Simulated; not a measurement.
# Ge (Fd-3m, 2 atoms in the cell): energy less the reference against strain, fitted and tested on a withheld row

System: Ge (Fd-3m, 2 atoms in the cell), 2 Ge in the cell. From the study “Ge (Fd-3m, 2 atoms in the cell): modes against uniaxial strain along [001]”.

Method: DFT r2SCAN, scalar-relativistic, plane waves, PAW; PAW set soft_1. Settings shared by all rows: cutoff 500 eV, 12×12×12 k-mesh, Gaussian occupations, smearing width 0.02 eV. The PAW files were made for PBE; the program adapts parts of them to the functional of the run, but their partial waves stay those of PBE, an approximation that was not tested in this session. Only the zone centre was solved, so an instability at another wavevector cannot show here. The k mesh is shifted off Γ, so the gap on the mesh misses a band edge that lies there. The shift also lowers the symmetry that the program can use, which splits degenerate modes slightly; labels are left out.

Stress is positive in compression; energies are extrapolated to zero smearing, and E0 is that at rest; the edges not held and the atoms are relaxed in each cell; all runs use 12×12×12 k points and Gaussian smearing of 0.02 eV.

Computed values, one withheld:

```csv
strain (%),energy less the reference (meV/atom)
-4,11.67
-3,6.59
-2,2.94
-1,0.74
0,0.00
1,?
2,2.96
3,6.65
4,11.83
```

Q: Choose a law, fit it, and give the withheld energy less the reference (strain = 1 %).

**Law.** Counted from rest, the energy starts with the square of the strain, and a cubic term holds the first anharmonic part. In symbols, E = c2 x² + c3 x³, x in %, with energy less the reference in meV/atom.

**Fit.** Least squares on 7 rows gives c2 = 0.7348 and c3 = 0.0012286.

```csv
strain (%),computed,fit,computed − fit
-4,11.67,11.678,-0.008
-3,6.59,6.580,0.010
-2,2.94,2.929,0.011
-1,0.74,0.734,0.006
2,2.96,2.949,0.011
3,6.65,6.646,0.004
4,11.83,11.835,-0.005
```

The cubic term is positive, so stretching costs more than compression of the same size.

**Prediction.** At strain = 1 % the law predicts 0.736 meV/atom. The computed value is 0.74 meV/atom, within one unit of its last digit of the prediction. The row lies between fitted rows, so this is an interpolation. The miss is of the size of the rounding of the printed values.

Measured cost of this study's runs, whether or not they are used above (r2SCAN, Ge, 2 atoms, k-mesh 12×12×12, cutoff 500 eV), all on 4 threads of Arm Neoverse V1, shared host:

| run | runs | wall time |
| --- | --- | --- |
| cell relaxation | 10 | 7.8 to 51 s each |
| DFPT phonons | 9 | 47 s to 2.9 min each |

[Logs are printed without paths, hosts, clocks, repeated set-up lines and the standing remarks that a program may print on its own settings, such as how far it seeks lower states.]

[Hosts, paths, dates, database ids (printed as entryN), source tags and the programs' standing remarks are cut or masked in the printed files.]
